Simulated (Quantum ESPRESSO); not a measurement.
# Angle-resolved view of the (100) face of hcp Be (16-atom slab), part 3 of 6

Aim: the bands that angle-resolved photoemission would see on the (100) face of hcp Be (16-atom slab), and the vacuum level.

Quantum ESPRESSO 7.5; DFT, PBEsol, plane waves, ultrasoft GBRV pseudopotentials, scalar-relativistic.

So far. Step 2 (The crystal that the slab is cut from): The run ends at a pressure of -4.15 GPa.

## (4) Self-consistent run

The self-consistent run comes first.

scf.in

```
&control
  calculation = 'scf'
  prefix = 'pes'
  outdir = './tmp'
  pseudo_dir = './pp'
  tprnfor = .true.
/
&system
  ibrav = 0
  nat = 16
  ntyp = 1
  ecutwfc = 40.0
  ecutrho = 200.0
  occupations = 'smearing'
  nbnd = 45
  smearing = 'fd'
  degauss = 0.00367
/
&electrons
  conv_thr = 9.6e-08
  mixing_beta = 0.3
  electron_maxstep = 120
  mixing_mode = 'local-TF'
/
ATOMIC_SPECIES
Be 9.0122 be_pbesol_v1.4.uspp.F.UPF
CELL_PARAMETERS angstrom
 2.285299930 0.000000000 0.000000000
 0.000000000 3.584200420 0.000000000
 0.000000000 0.000000000 28.513602660
ATOMIC_POSITIONS crystal
Be 0.500000000 0.250000000 0.746611180
Be 1.000000000 0.750000000 0.729560140
Be 1.000000000 0.250000000 0.680661190
Be 0.500000000 0.750000000 0.661460220
Be 0.500000000 0.250000000 0.613451060
Be 1.000000000 0.750000000 0.592546600
Be 1.000000000 0.250000000 0.546273300
Be 0.500000000 0.750000000 0.523136650
Be 0.500000000 0.250000000 0.476863350
Be 1.000000000 0.750000000 0.453726700
Be 1.000000000 0.250000000 0.407453400
Be 0.500000000 0.750000000 0.386548940
Be 0.500000000 0.250000000 0.338539780
Be 1.000000000 0.750000000 0.319338810
Be 1.000000000 0.250000000 0.270439860
Be 0.500000000 0.750000000 0.253388820
K_POINTS automatic
16 10 1 0 0 0
```

On the command line:

```sh
OMP_NUM_THREADS=1 mpirun -n 4 pw.x -nk 4 -in scf.in > scf.out
```

The log of the run:

```text
[banner, memory and clock lines left out]
Program PWSCF v.7.5 starts

          URL

     Message from routine setup:
     using ibrav=0 with symmetry is DISCOURAGED, use correct ibrav instead

     G-vector sticks info

     bravais-lattice index     =            0
     lattice parameter (alat)  =       4.3186  a.u.
     unit-cell volume          =    1576.1015 (a.u.)^3
     number of atoms/cell      =           16
     number of atomic types    =            1
     number of electrons       =        64.00
     number of Kohn-Sham states=           45
     kinetic-energy cutoff     =      40.0000  Ry
     charge density cutoff     =     200.0000  Ry
     scf convergence threshold =      9.6E-08
     mixing beta               =       0.3000
     number of iterations used =            8  local-TF  mixing
     Exchange-correlation= SLA  PW   PSX  PSC
                           (   1   4  10   8   0   0   0)

     celldm(1)=   4.318591  celldm(2)=   0.000000  celldm(3)=   0.000000
     celldm(4)=   0.000000  celldm(5)=   0.000000  celldm(6)=   0.000000

     crystal axes: (cart. coord. in units of alat)
               a(1) = (   1.000000   0.000000   0.000000 )
               a(2) = (   0.000000   1.568372   0.000000 )
               a(3) = (   0.000000   0.000000  12.476963 )

     reciprocal axes: (cart. coord. in units 2 pi/alat)
               b(1) = (  1.000000  0.000000  0.000000 )
               b(2) = (  0.000000  0.637604  0.000000 )
               b(3) = (  0.000000  0.000000  0.080148 )

     PseudoPot. # 1 for Be read from file:
     ./pp/be_pbesol_v1.4.uspp.F.UPF
     Pseudo is Ultrasoft, Zval =  4.0
     Generated by new atomic code, or converted to UPF format
     Using radial grid of  769 points,  6 beta functions with:
                l(1) =   0
                l(2) =   0
                l(3) =   0
                l(4) =   1
                l(5) =   1
                l(6) =   2
     Q(r) pseudized with 10 coefficients,  rinner =    1.000   1.000   1.000
                                                       1.000   1.000

     atomic species   valence    mass     pseudopotential
     Be                4.00     9.01220     Be( 1.00)

      8 Sym. Ops., with inversion, found ( 4 have fractional translation)

   Cartesian axes

     site n.     atom                  positions (alat units)
         1        Be     tau(   1) = (   0.5000000   0.3920930   9.3154401  )
         2        Be     tau(   2) = (   1.0000000   1.1762790   9.1026949  )
         3        Be     tau(   3) = (   1.0000000   0.3920930   8.4925845  )
         4        Be     tau(   4) = (   0.5000000   1.1762790   8.2530147  )
         5        Be     tau(   5) = (   0.5000000   0.3920930   7.6540062  )
         6        Be     tau(   6) = (   1.0000000   1.1762790   7.3931820  )
         7        Be     tau(   7) = (   1.0000000   0.3920930   6.8158317  )
         8        Be     tau(   8) = (   0.5000000   1.1762790   6.5271566  )
         9        Be     tau(   9) = (   0.5000000   0.3920930   5.9498064  )
        10        Be     tau(  10) = (   1.0000000   1.1762790   5.6611312  )
        11        Be     tau(  11) = (   1.0000000   0.3920930   5.0837810  )
        12        Be     tau(  12) = (   0.5000000   1.1762790   4.8229568  )
        13        Be     tau(  13) = (   0.5000000   0.3920930   4.2239483  )
        14        Be     tau(  14) = (   1.0000000   1.1762790   3.9843785  )
        15        Be     tau(  15) = (   1.0000000   0.3920930   3.3742681  )
        16        Be     tau(  16) = (   0.5000000   1.1762790   3.1615229  )

     number of k points=    54  Fermi-Dirac smearing, width (Ry)=  0.0037
                       cart. coord. in units 2pi/alat
        k(    1) = (   0.0000000   0.0000000   0.0000000), wk =   0.0125000
        k(    2) = (   0.0000000   0.0637604   0.0000000), wk =   0.0250000
        k(    3) = (   0.0000000   0.1275208   0.0000000), wk =   0.0250000
        k(    4) = (   0.0000000   0.1912812   0.0000000), wk =   0.0250000
        k(    5) = (   0.0000000   0.2550415   0.0000000), wk =   0.0250000
        k(    6) = (   0.0000000  -0.3188019   0.0000000), wk =   0.0125000
        k(    7) = (   0.0625000   0.0000000   0.0000000), wk =   0.0250000
        k(    8) = (   0.0625000   0.0637604   0.0000000), wk =   0.0500000
        k(    9) = (   0.0625000   0.1275208   0.0000000), wk =   0.0500000
        k(   10) = (   0.0625000   0.1912812   0.0000000), wk =   0.0500000
        k(   11) = (   0.0625000   0.2550415   0.0000000), wk =   0.0500000
        k(   12) = (   0.0625000  -0.3188019   0.0000000), wk =   0.0250000
        k(   13) = (   0.1250000   0.0000000   0.0000000), wk =   0.0250000
        k(   14) = (   0.1250000   0.0637604   0.0000000), wk =   0.0500000
        k(   15) = (   0.1250000   0.1275208   0.0000000), wk =   0.0500000
        k(   16) = (   0.1250000   0.1912812   0.0000000), wk =   0.0500000
[...]
k(   47) = (   0.4375000   0.2550415   0.0000000), wk =   0.0500000
        k(   48) = (   0.4375000  -0.3188019   0.0000000), wk =   0.0250000
        k(   49) = (  -0.5000000   0.0000000   0.0000000), wk =   0.0125000
        k(   50) = (  -0.5000000   0.0637604   0.0000000), wk =   0.0250000
        k(   51) = (  -0.5000000   0.1275208   0.0000000), wk =   0.0250000
        k(   52) = (  -0.5000000   0.1912812   0.0000000), wk =   0.0250000
        k(   53) = (  -0.5000000   0.2550415   0.0000000), wk =   0.0250000
        k(   54) = (  -0.5000000  -0.3188019   0.0000000), wk =   0.0125000

     Dense  grid:    75291 G-vectors     FFT dimensions: (  20,  32, 243)

     Smooth grid:    53943 G-vectors     FFT dimensions: (  18,  30, 225)

     Initial potential from superposition of free atoms

     starting charge      63.9974, renormalised to      64.0000

     negative rho (up, down):  1.020E-04 0.000E+00
     Starting wfcs are   80 randomized atomic wfcs

     per-process dynamical memory:   144.6 Mb

     Self-consistent Calculation

     iteration #  1     ecut=    40.00 Ry     beta= 0.30
     Davidson diagonalization with overlap
     ethr =  1.00E-02,  avg # of iterations =  2.1

     negative rho (up, down):  2.753E-07 0.000E+00

     total energy              =    -449.51990236 Ry
     estimated scf accuracy    <       0.77778446 Ry

     iteration #  2     ecut=    40.00 Ry     beta= 0.30
     Davidson diagonalization with overlap
     ethr =  1.22E-03,  avg # of iterations =  1.0

     total energy              =    -449.37244633 Ry
     estimated scf accuracy    <       0.61711188 Ry

[...]
-1.4633  -1.2553  -0.9717  -0.5331   0.3557   1.0036   1.5344   2.6442
     2.8789   3.6598   3.7416   3.8321   4.0748   4.1121   4.2904   5.6951
     6.3724   6.4567   7.1916   7.8637   8.5198

          k = 0.0000 0.0638 0.0000 (  6733 PWs)   bands (ev):

   -96.4162 -96.4068 -96.3907 -96.3905 -96.3532 -96.3532 -96.3300 -96.3290
   -96.2356 -96.2356 -96.2207 -96.2206 -96.2028 -96.2028 -95.7610 -95.7610
    -8.4279  -8.0861  -7.5033  -6.7664  -5.8048  -4.6829  -3.3846  -2.1589
    -1.7779  -1.4015  -1.0849  -0.9028  -0.2580   0.7295   0.9922   1.6942
     3.4059   3.6885   4.4309   4.5701   4.5946   4.8130   4.8432   5.5014
     6.6039   6.7417   7.4396   8.1073   8.1979

          k = 0.0000 0.1275 0.0000 (  6750 PWs)   bands (ev):

   -96.4152 -96.4072 -96.3906 -96.3904 -96.3532 -96.3531 -96.3303 -96.3294
   -96.2354 -96.2353 -96.2196 -96.2196 -96.2042 -96.2042 -95.7611 -95.7611
    -8.1706  -7.8290  -7.2455  -6.5091  -5.5487  -4.4311  -3.2239  -3.1512
    -2.8599  -2.2300  -1.4652  -1.1974  -0.6780  -0.4679   0.5440   0.6878
     3.1658   3.3921   5.1487   5.4494   6.0977   6.2510   6.3371   6.4659
     6.9021   7.1007   7.5376   8.0086   8.4635

          k = 0.0000 0.1913 0.0000 (  6778 PWs)   bands (ev):

   -96.4139 -96.4080 -96.3903 -96.3902 -96.3531 -96.3531 -96.3306 -96.3299
[...]
8.2283   8.2353   8.3694   8.4360   9.1781

          k = 0.0000 0.2550 0.0000 (  6816 PWs)   bands (ev):

[...]
8.9717   9.2827   9.4790  10.3078  10.5641

          k = 0.0000-0.3188 0.0000 (  6818 PWs)   bands (ev):

[...]
9.3522   9.3522  10.1084  10.1084  10.3052

          k = 0.0625 0.0000 0.0000 (  6713 PWs)   bands (ev):

[...]
6.4505   6.5180   7.2554   7.9004   8.4851

          k = 0.0625 0.0638 0.0000 (  6721 PWs)   bands (ev):

[...]
6.6962   6.8146   7.5095   8.1454   8.2362

          k = 0.0625 0.1275 0.0000 (  6755 PWs)   bands (ev):

[...]
6.9659   7.2000   7.6215   8.0926   8.5005

          k = 0.0625 0.1913 0.0000 (  6779 PWs)   bands (ev):

[...]
8.2702   8.3292   8.4103   8.4909   9.2496

          k = 0.0625 0.2550 0.0000 (  6807 PWs)   bands (ev):

[...]
9.0434   9.3738   9.5668  10.3850  10.6701

          k = 0.0625-0.3188 0.0000 (  6812 PWs)   bands (ev):

[...]
9.4473   9.4473  10.2023  10.2023  10.3991

          k = 0.1250 0.0000 0.0000 (  6739 PWs)   bands (ev):

[...]
6.6149   6.6474   7.3704   7.7566   7.8685

          k = 0.1250 0.0638 0.0000 (  6741 PWs)   bands (ev):

[...]
6.9445   6.9788   7.6338   8.1736   8.2152

          k = 0.1250 0.1275 0.0000 (  6735 PWs)   bands (ev):

[...]
7.1360   7.4890   7.8539   8.3281   8.5164

          k = 0.1250 0.1913 0.0000 (  6766 PWs)   bands (ev):

[...]
8.4738   8.4939   8.6198   8.6199   9.3752

          k = 0.1250 0.2550 0.0000 (  6783 PWs)   bands (ev):

[...]
k = 0.1250-0.3188 0.0000 (  6808 PWs)   bands (ev):

[...]
k = 0.1875 0.0000 0.0000 (  6747 PWs)   bands (ev):

[...]
k = 0.1875-0.3188 0.0000 (  6776 PWs)   bands (ev):

[...]
k = 0.2500-0.3188 0.0000 (  6706 PWs)   bands (ev):

[...]
k = 0.3125-0.3188 0.0000 (  6680 PWs)   bands (ev):

[...]
k = 0.3750 0.1275 0.0000 (  6698 PWs)   bands (ev):

[...]
k = 0.3750 0.1913 0.0000 (  6701 PWs)   bands (ev):

[...]
k = 0.3750 0.2550 0.0000 (  6702 PWs)   bands (ev):

[...]
k = 0.3750-0.3188 0.0000 (  6682 PWs)   bands (ev):

[...]
k = 0.4375 0.0000 0.0000 (  6726 PWs)   bands (ev):

[...]
k = 0.4375 0.0638 0.0000 (  6713 PWs)   bands (ev):

[...]
k = 0.4375 0.1275 0.0000 (  6702 PWs)   bands (ev):

[...]
k = 0.4375 0.1913 0.0000 (  6714 PWs)   bands (ev):

[...]
k = 0.4375 0.2550 0.0000 (  6706 PWs)   bands (ev):

[...]
5.6711   6.0971   6.3929   6.4623   7.0889

          k = 0.4375-0.3188 0.0000 (  6704 PWs)   bands (ev):

[...]
6.0507   6.0508   6.3889   6.3893   7.1385

          k =-0.5000 0.0000 0.0000 (  6704 PWs)   bands (ev):

[...]
6.2582   6.6427   6.8762   8.1331   8.3048

          k =-0.5000 0.0638 0.0000 (  6710 PWs)   bands (ev):

[...]
6.1042   7.0550   7.1452   7.3299   7.7481

          k =-0.5000 0.1275 0.0000 (  6698 PWs)   bands (ev):

[...]
6.1421   6.6200   6.7727   6.8258   7.5988

          k =-0.5000 0.1913 0.0000 (  6720 PWs)   bands (ev):

[...]
6.3064   6.3566   6.4801   6.7446   6.9023

          k =-0.5000 0.2550 0.0000 (  6698 PWs)   bands (ev):

[...]
-1.9489  -1.9440  -1.7791  -1.7526  -1.4966  -1.4073  -1.2771  -0.7403
    -0.6430  -0.5840  -0.4696  -0.4555  -0.1490  -0.1485   0.3260   0.3275
     4.3637   4.4380   4.4453   4.4818   5.0099   5.0754   5.1125   5.1442
     5.7068   5.7656   6.3171   6.4751   7.1220

          k =-0.5000-0.3188 0.0000 (  6724 PWs)   bands (ev):

   -96.4034 -96.4034 -96.3840 -96.3840 -96.3465 -96.3465 -96.3242 -96.3242
   -96.2276 -96.2276 -96.2081 -96.2081 -96.2049 -96.2049 -95.7549 -95.7549
    -1.2812  -1.2812  -1.2790  -1.2790  -1.1924  -1.1924  -1.1603  -1.1603
    -1.0723  -1.0723  -1.0218  -1.0218  -0.2802  -0.2802   0.0577   0.0577
     4.3751   4.3751   4.3951   4.3951   5.0428   5.0428   5.0818   5.0818
     5.7184   5.7184   5.7966   5.7966   7.4335

     the Fermi energy is     2.5928 ev

!    total energy              =    -449.43132304 Ry
     estimated scf accuracy    <       0.00000003 Ry
     smearing contrib. (-TS)   =      -0.00117574 Ry
     internal energy E=F+TS    =    -449.43014730 Ry

     The total energy is F=E-TS. E is the sum of the following terms:
     one-electron contribution =   -3526.02680392 Ry
     hartree contribution      =    1698.82044211 Ry
     xc contribution           =     -79.23863370 Ry
     ewald contribution        =    1457.01484821 Ry

     convergence has been achieved in  14 iterations

     Forces acting on atoms (cartesian axes, Ry/au):

     atom    1 type  1   force =     0.00000000    0.00000000   -0.00117697
     atom    2 type  1   force =     0.00000000    0.00000000   -0.00023492
     atom    3 type  1   force =     0.00000000    0.00000000   -0.00013432
     atom    4 type  1   force =     0.00000000    0.00000000    0.00021115
     atom    5 type  1   force =     0.00000000    0.00000000    0.00074412
     atom    6 type  1   force =     0.00000000    0.00000000    0.00091393
     atom    7 type  1   force =     0.00000000    0.00000000   -0.00636720
     atom    8 type  1   force =     0.00000000    0.00000000   -0.00094893
     atom    9 type  1   force =     0.00000000    0.00000000    0.00094893
     atom   10 type  1   force =     0.00000000    0.00000000    0.00636720
     atom   11 type  1   force =     0.00000000    0.00000000   -0.00091393
     atom   12 type  1   force =     0.00000000    0.00000000   -0.00074412
     atom   13 type  1   force =     0.00000000    0.00000000   -0.00021115
     atom   14 type  1   force =     0.00000000    0.00000000    0.00013432
     atom   15 type  1   force =     0.00000000    0.00000000    0.00023492
     atom   16 type  1   force =     0.00000000    0.00000000    0.00117697

     Total force =     0.009416     Total SCF correction =     0.000161

     XML data file, charge density, pseudopotentials, collected wavefunctions

                                        0.00s GPU  (    1256 calls)
```

Wall time 2.5 min (4 MPI ranks of Arm Neoverse V1, shared host); 9.9 min of CPU time.

Numbers from this step:

| Quantity | Value |
| --- | --- |
| free energy | -6114.8247 eV |
| Fermi energy | 2.593 eV |

## (5) Planar potential and vacuum level

pp.x writes the bare plus Hartree potential and average.x takes its planar mean, whose flat part in the vacuum is the vacuum level.

pp.in

```
&inputpp
  prefix = 'pes'
  outdir = './tmp'
  filplot = 'v.dat'
  plot_num = 11
/
```

average.in

```
1
v.dat
1.0
400
3
3.779
```

On the command line:

```sh
OMP_NUM_THREADS=1 pp.x -in pp.in > pp.out
OMP_NUM_THREADS=1 average.x < average.in > average.out
```

The log of the run:

```text
[banner, memory and clock lines left out]
Program POST-PROC v.7.5 starts

          URL

     ./tmp/pes.save/

     IMPORTANT: XC functional enforced from input :
     Exchange-correlation= PBESOL
                           (   1   4  10   8   0   0   0)
     Any further DFT definition will be discarded
     Please, verify this is what you really want

     G-vector sticks info

     negative rho (up, down):  1.011E-04 0.000E+00

     Calling punch_plot, plot_num =  11
     Writing data to file  v.dat
     Message from routine chdens:
     namelist plot not found or invalid, exiting
```

Run time: 1.4 s. Hardware: 1 MPI rank.

Numbers from this step:

| Item | Value |
| --- | --- |
| work function, upper face | 4.571 eV |
| work function, lower face | 4.571 eV |

The planar mean, electrostatic potential oscillates, so the rows of the table below give means over windows of 1.92 Å about each position, cut where the curve ends. Its maxima inside the range that stand out by 2 % of the span (Å: eV): 8.4: -2.57, 10.3: -2.86, 12.3: -3.28, 14.3: -3.23, 16.3: -3.28, 18.2: -2.86, 20.1: -2.57. Its minima: 7.5: -8.64, 9.4: -8.92, 11.3: -8.85, 13.3: -8.57, 15.3: -8.57, 17.2: -8.85, 19.1: -8.92, 21.0: -8.64.

From the Fermi level. The planar mean, electrostatic potential by z; means over each step:

```
z (Å)  planar mean, electrostatic potential (eV)
 0.96                                       4.57
 2.88                                       4.57
 4.80                                       4.46
 6.72                                      -2.17
 8.64                                      -5.68
10.56                                      -5.74
12.48                                      -5.76
14.40                                      -5.64
16.32                                      -5.79
18.24                                      -5.74
20.16                                      -5.65
22.08                                     -0.306
24.00                                       4.52
25.92                                       4.57
27.84                                       4.57
```

[end of part 3 of 6]

[Logs are printed without paths, hosts, clocks, repeated set-up lines and the standing remarks that a program may print on its own settings, such as how far it seeks lower states.]

[Hosts, paths, dates, database ids (printed as entryN), source tags and the programs' standing remarks are cut or masked in the printed files.]

[Maps of the electrostatic potential energy from the unnamed code leave out the sawtooth potential of an applied field or a dipole correction, so their vacuum need not be flat; work functions include it.]
